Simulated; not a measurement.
**NaCl (Fm-3m): V_Na-H, q = +1**

Aim: the structure, spin and electronic states of V_Na-H in NaCl (Fm-3m) with charge +1. The model is a cell of 24 host atoms with 1 Na taken out and 1 H put in.

Main program and level: unnamed code; plane-wave PAW DFT, PBEsol; relaxation and single points of a defect supercell at fixed charge in a uniform background.

### 1. Set-up

The cell holds 24 atoms: 11 Na, 12 Cl and 1 H. Its edges and angles: a = 7.922 Å, b = 7.922 Å, c = 11.883 Å, α = 60.0°, β = 60.0°, γ = 60.0°. It derives from NaCl (space group Fm-3m). Nearest the centre at fractional (0.500, 0.500, 0.667): H24 at 1.30 Å, Cl6 at 2.80 Å, Cl16 at 2.80 Å, Cl10 at 2.80 Å, Cl22 at 2.80 Å, Cl18 at 2.80 Å, Cl12 at 2.80 Å, Na19 at 3.96 Å. The cell carries charge +1.

The host's dielectric constants go in as inputs: 2.56 for the electrons alone, 6.02 with the ions, from a response run on this crystal (DFPT, PBEsol) at that run's own cell.

The cell's shortest repeat is 7.9 Å.

Spin is on, and the cell's moment is fixed at 1 μB.

### 2. Geometry, PBEsol

Each atom starts 0.08 Å or so off its site in a random direction. Forces are taken on a 2×2×2 shifted mesh. The cell holds 1 electron fewer than the neutral one, with a uniform background that keeps it neutral on the whole. The electron count is odd, so at least one spin is unpaired; this run locks the moment at 1 μB.

Input file qp1_M1.relax/input.yaml:

```yaml
crystal:
  lattice:
    - [0.0, 5.60192127, 5.60192127]
    - [5.60192127, 0.0, 5.60192127]
    - [8.4028819, 8.4028819, 0.0]
  atoms:
    - { symbol: Na, position: [0.0, 0.0, 0.0] }
    - { symbol: Cl, position: [0.25, 0.25, 0.16666667] }
    - { symbol: Na, position: [0.0, 0.0, 0.33333333] }
    - { symbol: Cl, position: [0.25, 0.25, 0.5] }
    - { symbol: Na, position: [0.0, 0.0, 0.66666667] }
    - { symbol: Cl, position: [0.25, 0.25, 0.83333333] }
    - { symbol: Na, position: [0.0, 0.5, 0.0] }
    - { symbol: Cl, position: [0.25, 0.75, 0.16666667] }
    - { symbol: Na, position: [0.0, 0.5, 0.33333333] }
    - { symbol: Cl, position: [0.25, 0.75, 0.5] }
    - { symbol: Na, position: [0.0, 0.5, 0.66666667] }
    - { symbol: Cl, position: [0.25, 0.75, 0.83333333] }
    - { symbol: Na, position: [0.5, 0.0, 0.0] }
    - { symbol: Cl, position: [0.75, 0.25, 0.16666667] }
    - { symbol: Na, position: [0.5, 0.0, 0.33333333] }
    - { symbol: Cl, position: [0.75, 0.25, 0.5] }
    - { symbol: Na, position: [0.5, 0.0, 0.66666667] }
    - { symbol: Cl, position: [0.75, 0.25, 0.83333333] }
    - { symbol: Na, position: [0.5, 0.5, 0.0] }
    - { symbol: Cl, position: [0.75, 0.75, 0.16666667] }
    - { symbol: Na, position: [0.5, 0.5, 0.33333333] }
    - { symbol: Cl, position: [0.75, 0.75, 0.5] }
    - { symbol: Cl, position: [0.75, 0.75, 0.83333333] }
    - { symbol: H, position: [0.615787, 0.384213, 0.589475] }
  host:
    repeats: [2, 2, 3]
    atoms:
      - { symbol: Na, position: [0.0, 0.0, 0.0] }
      - { symbol: Cl, position: [0.5, 0.5, 0.5] }
total_charge: 1
basis:
  ecutwfc: 420
  xc_grid: 2
hamiltonian:
  xc: pbesol
  pseudopotentials: { kind: paw, paw: { folder: soft_1 }, xc_functional: pbe }
kpoints:
  mp_grid: { grid: [2, 2, 2], shift: [0.5, 0.5, 0.5] }
magnetization:
  spin_polarized: true
  initial_magnetization: 1
  spin_locking: { lock_magnetization: hard }
scf:
  occupations: { method: fixed }
  max_iter: 100
output:
  forces: true
  charged_corrections:
    epsilon: 2.56
    static_epsilon: 6.02
    defect_position: [0.5, 0.5, 0.666667]
relax:
  f_tol: 0.03
  max_steps: 80
  random_displacement: { amplitude: 0.08, seed: 9815 }
checkpoint:
  write: "../qp1_M1.relax.run"
  compress: false
  write_wavefunctions: true
  write_every: 100000
```

Started as:

```sh
> dft run input.yaml --threads 4 --pin off --max-ram 15073MiB --backend cpu --events-out ev --progress --plain --runs-dir out
```

Numbers of over 12 decimals in the logs are rounded to 6 here.

The log of the run:

```text
[... repeated set-up lines and file paths are left out, and long positions are rounded to six places ...]
Engine: dft, aarch64-unknown-linux-gnu
Pseudopotentials: kind: paw
Pseudopotential: Na, paw, valence charge 9, recommended cutoff 420 eV (normal), soft_1/Na.paw
Pseudopotential: Cl, paw, valence charge 7, recommended cutoff 420 eV (normal), soft_1/Cl.paw
Pseudopotential: H, paw, valence charge 1, recommended cutoff 420 eV (normal), soft_1/H.paw
Functional definition: PBEsol
  exchange = pbesol_x
  correlation = pbesol_c
Crystal: 24 atoms, lattice volume = 527.390 Å³
Basis set: ecut = 420 eV, 10259 PW (Γ), exchange–correlation on 108×108×160 points (8 copies of the dense FFT grid, shifted against one another)
Bands: 116, of which v1, the nominal top of the filled ones, is band 92 counted from 1 (91 counted from 0)
Symmetry: 1 space group operations
k-points: 4 of 8 (time reversal used)
Non-local potential: Na, projectors of the file, l = 0: 3, l = 1: 2, l = 2: 1
Non-local potential: Cl, projectors of the file, l = 0: 2, l = 1: 2, l = 2: 1
Non-local potential: H, projectors of the file, l = 0: 2, l = 1: 1
PAW form: soft (Blöchl's): semilocal exchange-correlation on the pseudo side does not see the compensation charge
PAW frozen core: Na, regenerated for the run's functional, and the local potential with it (the file was generated under x = pbe(κ = 0.804, μ = 0.219515), c = pbe(β = 0.066725))
PAW frozen core: Cl, regenerated for the run's functional, and the local potential with it (the file was generated under x = pbe(κ = 0.804, μ = 0.219515), c = pbe(β = 0.066725))
PAW one-centre angular grid: Na, 110 points (default); XC on 64 Gauss nodes
PAW one-centre angular grid: Cl, 110 points (default); XC on 64 Gauss nodes
PAW one-centre angular grid: H, 110 points (default); XC on 64 Gauss nodes
Initial density: superposition of atomic densities (chi_scale 0.1, normalization cell, long waves kept (reshape's long-wave potential 0.24 eV rms))
Starting moments: Σ|m| = 1 μB on 24 of 24 sites
Initial wavefunctions: pseudopotential atomic-orbital guess
Functional: x = pbesol(κ = 0.804, μ = 0.123457), c = pbesol(β = 0.046)
SCF iter   1: F=—  HF=-29036.861762 eV  |F-HF|=—  |Δ(HF+E_count)|=         —  Δρ=4.49e-2 (↑3.85e-2 ↓4.49e-2)  dr2=3.52e1  dr2_m=1.38e-1  M=1.000 μB ∫|m|=1.036 μB  β_m=0.30  ethr=3.10e-3  ⟨swp⟩=5.1  Hψ=2735  notcnv=0  defer=170
preconditioner: auto → Resta (q_TF=auto, 2.287 Å⁻¹)  ε∞=3.0  [insulator: Δε(μ)=0.073 eV  Ē_g=11.203 eV  n_scr=108 (ndim 8)  ℏωp=15.8 eV  f_vac=0.004  ε∞_Penn≈3.0]
spin=Collinear: Resta preconditioning applied to the charge; magnetization (m = ρ↑ − ρ↓) channel mixes plain (no charge-response kernel on spin).
SCF iter   2: F=—  HF=-29026.562696 eV  |F-HF|=—  |Δ(HF+E_count)|=    1.03e1  Δρ=2.76e-2 (↑2.22e-2 ↓2.76e-2)  dr2=1.55e1  dr2_m=1.14e-1  M=1.000 μB ∫|m|=1.030 μB  β_m=0.51  ethr=3.10e-3  ⟨swp⟩=3.0  Hψ=1696  notcnv=0  defer=180
SCF iter   3: F=—  HF=-29021.487634 eV  |F-HF|=—  |Δ(HF+E_count)|=    5.08e0  Δρ=1.61e-2 (↑6.52e-3 ↓1.61e-2)  dr2=5.18e0  dr2_m=2.03e-1  M=1.000 μB ∫|m|=1.095 μB  β_m=0.46  ethr=3.10e-3  ⟨swp⟩=3.6  Hψ=1720  notcnv=0  defer=179
SCF iter   4: F=—  HF=-29020.359499 eV  |F-HF|=—  |Δ(HF+E_count)|=    1.13e0  Δρ=1.02e-2 (↑4.33e-3 ↓1.02e-2)  dr2=2.01e0  dr2_m=9.81e-2  M=1.000 μB ∫|m|=1.085 μB  β_m=0.73  ethr=2.83e-3  ⟨swp⟩=2.0  Hψ=1008  notcnv=0  defer=180
SCF iter   5: F=—  HF=-29020.063736 eV  |F-HF|=—  |Δ(HF+E_count)|=   2.96e-1  Δρ=9.87e-3 (↑1.61e-3 ↓9.87e-3)  dr2=1.96e0  dr2_m=1.12e-1  M=1.000 μB ∫|m|=1.080 μB  β_m=0.74  ethr=1.10e-3  ⟨swp⟩=3.0  Hψ=1294  notcnv=0  defer=180
SCF iter   6: F=—  HF=-29019.955682 eV  |F-HF|=—  |Δ(HF+E_count)|=   1.08e-1  Δρ=7.12e-3 (↑1.56e-3 ↓7.12e-3)  dr2=7.89e-1  dr2_m=5.06e-2  M=1.000 μB ∫|m|=1.050 μB  β_m=0.61  ethr=1.07e-3  ⟨swp⟩=2.0  Hψ=1032  notcnv=0  defer=180
SCF iter   7: F=—  HF=-29019.870345 eV  |F-HF|=—  |Δ(HF+E_count)|=   8.53e-2  Δρ=5.35e-3 (↑7.57e-4 ↓5.35e-3)  dr2=4.72e-1  dr2_m=3.36e-2  M=1.000 μB ∫|m|=1.036 μB  β_m=0.63  ethr=4.31e-4  ⟨swp⟩=2.2  Hψ=971  notcnv=0  defer=180
SCF iter   8: F=—  HF=-29019.848604 eV  |F-HF|=—  |Δ(HF+E_count)|=   2.17e-2  Δρ=1.91e-3 (↑4.86e-4 ↓1.91e-3)  dr2=5.55e-2  dr2_m=3.77e-3  M=1.000 μB ∫|m|=1.031 μB  β_m=0.55  ethr=2.58e-4  ⟨swp⟩=1.4  Hψ=784  notcnv=0  defer=180
SCF iter   9: F=—  HF=-29019.845798 eV  |F-HF|=—  |Δ(HF+E_count)|=   2.81e-3  Δρ=1.62e-3 (↑2.45e-4 ↓1.62e-3)  dr2=4.47e-2  dr2_m=3.09e-3  M=1.000 μB ∫|m|=1.029 μB  β_m=0.56  ethr=3.03e-5  ⟨swp⟩=2.1  Hψ=1032  notcnv=0  defer=180
SCF iter  10: F=—  HF=-29019.845235 eV  |F-HF|=—  |Δ(HF+E_count)|=   5.63e-4  Δρ=1.60e-3 (↑1.64e-4 ↓1.60e-3)  dr2=3.23e-2  dr2_m=3.11e-3  M=1.000 μB ∫|m|=1.029 μB  β_m=0.49  ethr=2.44e-5  ⟨swp⟩=1.4  Hψ=784  notcnv=0  defer=180
SCF iter  11: F=—  HF=-29019.844267 eV  |F-HF|=—  |Δ(HF+E_count)|=   9.68e-4  Δρ=6.15e-4 (↑1.16e-4 ↓6.15e-4)  dr2=4.76e-3  dr2_m=4.08e-4  M=1.000 μB ∫|m|=1.028 μB  β_m=0.43  ethr=1.77e-5  ⟨swp⟩=1.1  Hψ=811  notcnv=0  defer=179
SCF iter  12: F=—  HF=-29019.844281 eV  |F-HF|=—  |Δ(HF+E_count)|=   1.43e-5  Δρ=3.02e-4 (↑6.51e-5 ↓3.02e-4)  dr2=1.04e-3  dr2_m=1.02e-4  M=1.000 μB ∫|m|=1.028 μB  β_m=0.52  ethr=2.60e-6  ⟨swp⟩=1.0  Hψ=907  notcnv=0  defer=176
SCF iter  13: F=—  HF=-29019.844252 eV  |F-HF|=—  |Δ(HF+E_count)|=   2.95e-5  Δρ=1.17e-4 (↑3.72e-5 ↓1.17e-4)  dr2=1.53e-4  dr2_m=1.56e-5  M=1.000 μB ∫|m|=1.028 μB  β_m=0.50  ethr=5.67e-7  ⟨swp⟩=1.6  Hψ=807  notcnv=0  defer=176
SCF iter  14: F=—  HF=-29019.844254 eV  |F-HF|=—  |Δ(HF+E_count)|=   1.92e-6  Δρ=4.63e-5 (↑1.68e-5 ↓4.63e-5)  dr2=2.36e-5  dr2_m=2.78e-6  M=1.000 μB ∫|m|=1.028 μB  β_m=0.52  ethr=8.34e-8  ⟨swp⟩=2.0  Hψ=1116  notcnv=0  defer=179
SCF iter  15: F=—  HF=-29019.844254 eV  |F-HF|=—  |Δ(HF+E_count)|=   8.02e-7  Δρ=1.87e-5 (↑7.33e-6 ↓1.87e-5)  dr2=4.18e-6  dr2_m=4.42e-7  M=1.000 μB ∫|m|=1.028 μB  β_m=0.52  ethr=1.23e-8  ⟨swp⟩=4.0  Hψ=2315  notcnv=0
SCF iter  16: F=—  HF=-29019.844255 eV  |F-HF|=—  |Δ(HF+E_count)|=   3.01e-7  Δρ=8.06e-6 (↑3.71e-6 ↓8.06e-6)  dr2=7.54e-7  dr2_m=9.81e-8  M=1.000 μB ∫|m|=1.028 μB  β_m=0.55  ethr=2.28e-9  ⟨swp⟩=3.0  Hψ=2008  notcnv=0
SCF iter  17: F=—  HF=-29019.844255 eV  |F-HF|=—  |Δ(HF+E_count)|=   1.76e-7  Δρ=7.89e-6 (↑1.35e-6 ↓7.89e-6)  dr2=9.68e-7  dr2_m=7.63e-8  M=1.000 μB ∫|m|=1.028 μB  β_m=0.51  ethr=4.12e-10  ⟨swp⟩=2.5  Hψ=1368  notcnv=0
SCF iter  18: F=-29019.844255 eV  HF=-29019.844255 eV  |F-HF|=9.03e-8  |Δ(HF+E_count)|=  6.29e-10  Δρ=3.16e-6 (↑7.15e-7 ↓3.16e-6)  dr2=1.33e-7  dr2_m=1.22e-8  M=1.000 μB ∫|m|=1.028 μB  ethr=4.12e-10  ⟨swp⟩=1.6  Hψ=1149  notcnv=0
[...]
SCF iter   2: F=—  HF=-29020.896344 eV  |F-HF|=—  |Δ(HF+E_count)|=   2.07e-8  Δρ=6.19e-6 (↑7.59e-7 ↓6.19e-6)  dr2=5.76e-7  dr2_m=4.45e-8  M=1.000 μB ∫|m|=1.025 μB  β_m=0.21  ethr=5.24e-11  ⟨swp⟩=3.0  Hψ=2015  notcnv=0  recentre
iter 3 did not close the SCF: its close was put off for a magnetic moment that had not settled (scf_convergence_deferred on its scf_iter line)
SCF iter   3: F=-29020.896344 eV  HF=-29020.896344 eV  |F-HF|=3.42e-8  |Δ(HF+E_count)|=   1.75e-8  Δρ=1.79e-6 (↑7.30e-7 ↓1.79e-6)  dr2=5.74e-8  dr2_m=3.54e-9  M=1.000 μB ∫|m|=1.025 μB  β_m=0.18  ethr=5.24e-11  ⟨swp⟩=2.0  Hψ=2058  notcnv=0
iter 4 did not close the SCF: its close was put off for a magnetic moment that had not settled (scf_convergence_deferred on its scf_iter line)
SCF iter   4: F=-29020.896344 eV  HF=-29020.896344 eV  |F-HF|=5.70e-9  |Δ(HF+E_count)|=  7.35e-10  Δρ=8.66e-7 (↑6.38e-7 ↓8.66e-7)  dr2=8.89e-9  dr2_m=8.10e-10  M=1.000 μB ∫|m|=1.025 μB  β_m=0.27  ethr=3.14e-11  ⟨swp⟩=1.6  Hψ=1837  notcnv=0
iter 5 did not close the SCF: its close was put off for a magnetic moment that had not settled (scf_convergence_deferred on its scf_iter line)
SCF iter   5: F=-29020.896344 eV  HF=-29020.896344 eV  |F-HF|=2.93e-9  |Δ(HF+E_count)|=   8.49e-9  Δρ=5.54e-7 (↑1.47e-7 ↓5.54e-7)  dr2=4.75e-9  dr2_m=3.02e-10  M=1.000 μB ∫|m|=1.025 μB  β_m=0.22  ethr=4.86e-12  ⟨swp⟩=1.9  Hψ=2301  notcnv=0
SCF iter   6: F=-29020.896344 eV  HF=-29020.896344 eV  |F-HF|=5.82e-11  |Δ(HF+E_count)|=  3.89e-10  Δρ=1.65e-7 (↑9.94e-8 ↓1.65e-7)  dr2=2.31e-10  dr2_m=2.16e-11  M=1.000 μB ∫|m|=1.025 μB  ethr=2.59e-12  ⟨swp⟩=1.2  Hψ=1745  notcnv=0
SCF 14 converged in 6 iterations: F = -29020.896344 eV  dr2 = 2.31e-10
relax step  14: F+E_penalty+E_count = -29020.89634391 eV  Δ(F+E_penalty+E_count) = -6.499e-8 eV  max|allowed force component| = 4.225e-3 eV/Å  Δτ_max = 0.0000 Å  (6 SCF iters, accepted)
NSCF: frozen V_eff on 4 k-points
the band table was solved once a step of the walk had ended and its energy, with any forces and stress, was formed, with the checks that follow a solve (5435 applications of the Hamiltonian). They found nothing against the state; [...]
SCF converged after 6 iterations
Stability checked in part: among states of this total moment the steps that led to this state did not find it unstable. No probe was made; neither looks for a lower state of another moment (fixed_total_moment; see scf.lower_state_search)
Magnetization: 1.0000 μB (92.0000 up, 91.0000 down)
Absolute magnetization: 1.0247 μB (∫|ρ↑−ρ↓|, with the PAW one-centre terms)
Spin contamination: 0.0004 ħ² per cell (⟨S²⟩ above its minimum at these occupations)
Per-site moments (μB) at R_I (Å): [(0.00128763, 1.122096), (0.042505, 1.122462), (0.00118556, 1.117128), [... 21 left out ...]
Free energy (F): -29020.896344 eV
Harris-Foulkes:  -29020.896344 eV  (|F-HF|=5.82e-11)
Internal energy: -29020.896344 eV  (E = F + TS)
E sigma→0 (E₀):  -29020.896344 eV
Fermi energy:    0.835609 (↑ 0.746999, ↓ 0.835609) eV
--- Per-component energies (eV) ---
  E_band       = -2636.037674
  E_kinetic    = 3086.914613
  E_local      = -19118.079769  (includes V_loc(G=0)·N_el)
  E_nonlocal   = 3445.405462
  E_hartree    = 6489.939509
  E_xc         = -1682.675940
  E_vxc        = -1917.556361  (∫ρ·V_xc dr)
  E_paw        = -10818.197777  (= ΣΔE_a)
  E_vpaw       = -1112.601595  (= ΣTr[D̂ρ^β])
  E_aug_tail   = 0.000907  (compensation charges beyond the density's cutoff)
  E_ewald      = -10425.746168
  E_core_change = 1.542818  (= ΣΔE_core)
  E_smearing   = -0.000000  (= −TS)
  E_closure    = 0.000000  (closes the sum)
  E_deformation_potential = 9.835120  (in the stress; not in F)
  Σ components = -29020.896344   (vs F -29020.896344, Δ=0.00e0)
--- Forces (eV/Å), atoms counted from 1 ---
  atom   1  Na    -0.00008700     0.00090274     0.00039984
  atom   2  Cl     0.00130244     0.00100581    -0.00115617
  atom   3  Na     0.00154222     0.00201076    -0.00191865
  atom   4  Cl     0.00155808    -0.00167049    -0.00079632
  atom   5  Na     0.00271028    -0.00028738     0.00084922
  atom   6  Cl     0.00042892     0.00060356    -0.00189366
  atom   7  Na    -0.00086855    -0.00156297     0.00125737
  atom   8  Cl    -0.00057261    -0.00137685    -0.00022813
  atom   9  Na     0.00017692     0.00059967     0.00256479
  atom  10  Cl    -0.00412966    -0.00194178     0.00013697
  atom  11  Na    -0.00119173    -0.00022947     0.00269483
  atom  12  Cl     0.00179658     0.00009048    -0.00074400
  atom  13  Na    -0.00072149     0.00044712    -0.00233939
  atom  14  Cl     0.00063347     0.00124303     0.00041242
  atom  15  Na     0.00097017     0.00182745    -0.00016868
  atom  16  Cl    -0.00264950    -0.00224806     0.00154748
  atom  17  Na     0.00038941     0.00045570    -0.00098748
  atom  18  Cl    -0.00422516    -0.00285862    -0.00031254
  atom  19  Na     0.00162668     0.00228141    -0.00089139
  atom  20  Cl    -0.00225585     0.00045504    -0.00004619
  atom  21  Na     0.00161985    -0.00051535     0.00031664
  atom  22  Cl     0.00024290    -0.00015009     0.00035890
  atom  23  Cl     0.00217701    -0.00064246     0.00075036
  atom  24  H     -0.00046695     0.00155919     0.00019455
  max |Σ_I F_I| component: 6.44e-6 eV/Å
--- Charged-cell corrections in eV (Makov–Payne, q = +1.000 e, ε = 6.020) ---
  F (periodic)     = -29020.896344  (uncorrected; the corrections below are reported, never added to it)
  E_corr1          = +0.412587  (monopole, q²α_M/2εL)
  F Makov-Payne    = -29020.483757  (F + E_corr1; no measured alignment; for a localised charge, not one spread in a band: unchecked)
  no potential alignment in this run, which stands beside a crystal: run the host's input off dft write-host-input, and read the two finished runs by dft place-levels (neither reads a slab, a wire or a sheet, whose cell leaves a vacuum)
--- Band table (eV; the first three rows and the last of 8) ---
  k-point 0 ↑: bands = ["-47.6948", "-47.6673", "-47.6651", "-47.6392", [... 108 left out ...] "10.6667", "10.7159", "10.8228", "10.9540"]
  k-point 1 ↑: bands = ["-47.6948", "-47.6673", "-47.6651", "-47.6392", [... 108 left out ...] "10.7052", "10.7916", "10.8290", "10.9459"]
  [... further k-points left out ...]
--- Relaxed structure (14 steps of the walk, 13 accepted, 0 SCFs on fresh bases) ---
  F+E_penalty+E_count = -29020.89634391 eV   max|allowed force component| = 4.225e-3 eV/Å
  atoms:
    - { symbol: Na, position: [-0.015434, -0.002419, 0.005303] }
    - { symbol: Cl, position: [0.248221, 0.254092, 0.164394] }
    - { symbol: Na, position: [0.008599, 0.008669, 0.313909] }
    - { symbol: Cl, position: [0.253844, 0.245633, 0.498219] }
    - { symbol: Na, position: [0.035684, -0.036669, 0.664876] }
    - { symbol: Cl, position: [0.229892, 0.237732, 0.838845] }
    - { symbol: Na, position: [0.001962, 0.498761, -0.004399] }
    - { symbol: Cl, position: [0.249604, 0.751050, 0.159576] }
    - { symbol: Na, position: [-0.000597, 0.508020, 0.332499] }
    - { symbol: Cl, position: [0.240374, 0.759616, 0.484232] }
    - { symbol: Na, position: [0.004466, 0.501343, 0.660107] }
    - { symbol: Cl, position: [0.243191, 0.752458, 0.842590] }
    - { symbol: Na, position: [0.493783, 0.002071, -0.005652] }
    - { symbol: Cl, position: [0.743568, 0.255009, 0.164043] }
    - { symbol: Na, position: [0.499594, -0.003535, 0.333440] }
    - { symbol: Cl, position: [0.722692, 0.277836, 0.538422] }
    - { symbol: Na, position: [0.495560, -0.007450, 0.671015] }
    - { symbol: Cl, position: [0.733862, 0.264398, 0.803273] }
    - { symbol: Na, position: [0.500371, 0.501549, -0.006131] }
    - { symbol: Cl, position: [0.744079, 0.748164, 0.166319] }
    - { symbol: Na, position: [0.490061, 0.505912, 0.328909] }
    - { symbol: Cl, position: [0.763093, 0.771820, 0.489672] }
    - { symbol: Cl, position: [0.754073, 0.746767, 0.829775] }
    - { symbol: H, position: [0.706066, 0.293405, 0.664588] }
```

The job ended after 11 min (4 threads of Arm Neoverse N1, shared host; peak memory 1.6 GiB).

The steps of the relaxation:

| step | energy less that of the first step (eV) | largest force component (eV/Å) |
| --- | --- | --- |
| 1 | 0.0000 | 3.2694 |
| 2 | -0.7128 | 1.9063 |
| 3 | -0.8353 | 1.6182 |
| 4 | -0.8899 | 0.2168 |
| 5 | -0.9002 | 0.2490 |
| 6 | -0.9102 | 0.3442 |
| 7 | -0.9301 | 0.3344 |
| 8 | -0.9675 | 0.1496 |
| 9 | -1.0078 | 0.2385 |
| 10 | -1.0365 | 0.2408 |
| 11 | -1.0275 | 0.3508 |
| 12 | -1.0486 | 0.1286 |
| 13 | -1.0521 | 0.0043 |
| 14 | -1.0521 | 0.0042 |

Relaxation step 11 was tried and not accepted.

The atoms that moved most (Å, from the sites as typed, ahead of the random displacement, the mean shift of all atoms taken out):

| atom | dx | dy | dz | length |
| --- | --- | --- | --- | --- |
| H24 | 0.129 | 1.124 | 0.002 | 1.132 |
| Cl16 | 0.485 | 0.157 | 0.007 | 0.510 |
| Cl18 | -0.166 | -0.355 | -0.005 | 0.392 |
| Na5 | -0.214 | 0.172 | -0.001 | 0.275 |
| Cl10 | -0.072 | -0.199 | 0.004 | 0.212 |
| Cl22 | 0.042 | -0.026 | 0.200 | 0.206 |
| Na3 | -0.108 | -0.127 | 0.101 | 0.195 |
| Cl6 | -0.016 | -0.079 | -0.177 | 0.194 |

The relaxed structure:

```xyz
24
Lattice="0.0000 5.6019 5.6019 5.6019 0.0000 5.6019 8.4029 8.4029 0.0000" Properties=species:S:1:pos:R:3 pbc="T T T"
Na    0.0310   -0.0419   -0.1000
Cl    2.8048    2.7719    2.8139
Na    2.6863    2.6859    0.0967
Cl    5.5625    5.6085    2.7980
Na    5.3815    5.7868   -0.0055
Cl    8.3805    8.3365    2.6196
Na    2.7571   -0.0260    2.8050
Cl    5.5482    2.7392    5.6056
Na    5.6398    2.7906    2.8425
Cl    8.3242    5.4155    5.6019
Na    8.3553    5.5718    2.8335
Cl   11.2954    8.4425    5.5775
Na   -0.0359    2.7186    2.7777
Cl    2.8070    5.5438    5.5939
Na    2.7821    5.6005    2.7789
Cl    6.0807    8.5728    5.6049
Na    5.5967    8.4145    2.7344
Cl    8.2309   10.8609    5.5922
Na    2.7581    2.7515    5.6127
Cl    5.5887    5.5658    8.3594
Na    5.5979    5.5091    5.5794
Cl    8.4383    8.3894    8.5985
Cl   11.1558   11.1968    8.4076
H     7.2281    9.5398    5.5990
```

The largest force component ends at 0.0042 eV/Å, within the tolerance of 0.03 eV/Å. The energy fell by 1.05 eV, counted from the randomly displaced start.

Neighbours of the ideal centre at the end:

| atom | distance (Å) |
| --- | --- |
| H24 | 1.635 |
| Cl16 | 2.328 |
| Cl18 | 2.464 |
| Cl12 | 2.893 |
| Cl6 | 2.983 |
| Cl10 | 2.988 |
| Cl22 | 2.997 |
| Na5 | 3.675 |

Neighbours of the added atoms: H24: Cl16 1.50, Cl18 1.66, Na5 2.61 Å.

Among the atoms that came to bonding distance: Cl18–H24 1.66 Å (from 3.09).

(Continued in part 2 of 2.)

[Logs are printed without paths, hosts, clocks, repeated set-up lines and the standing remarks that a program may print on its own settings, such as how far it seeks lower states.]

[Hosts, paths, dates, database ids (printed as entryN), source tags and the programs' standing remarks are cut or masked in the printed files.]

[A defect's name tells the site on which it was built; relaxed atoms can leave that site.]

[For some hosts the program warned that the k-mesh of the response run may be too coarse for force constants and the static dielectric constant; such warnings are not shown here.]
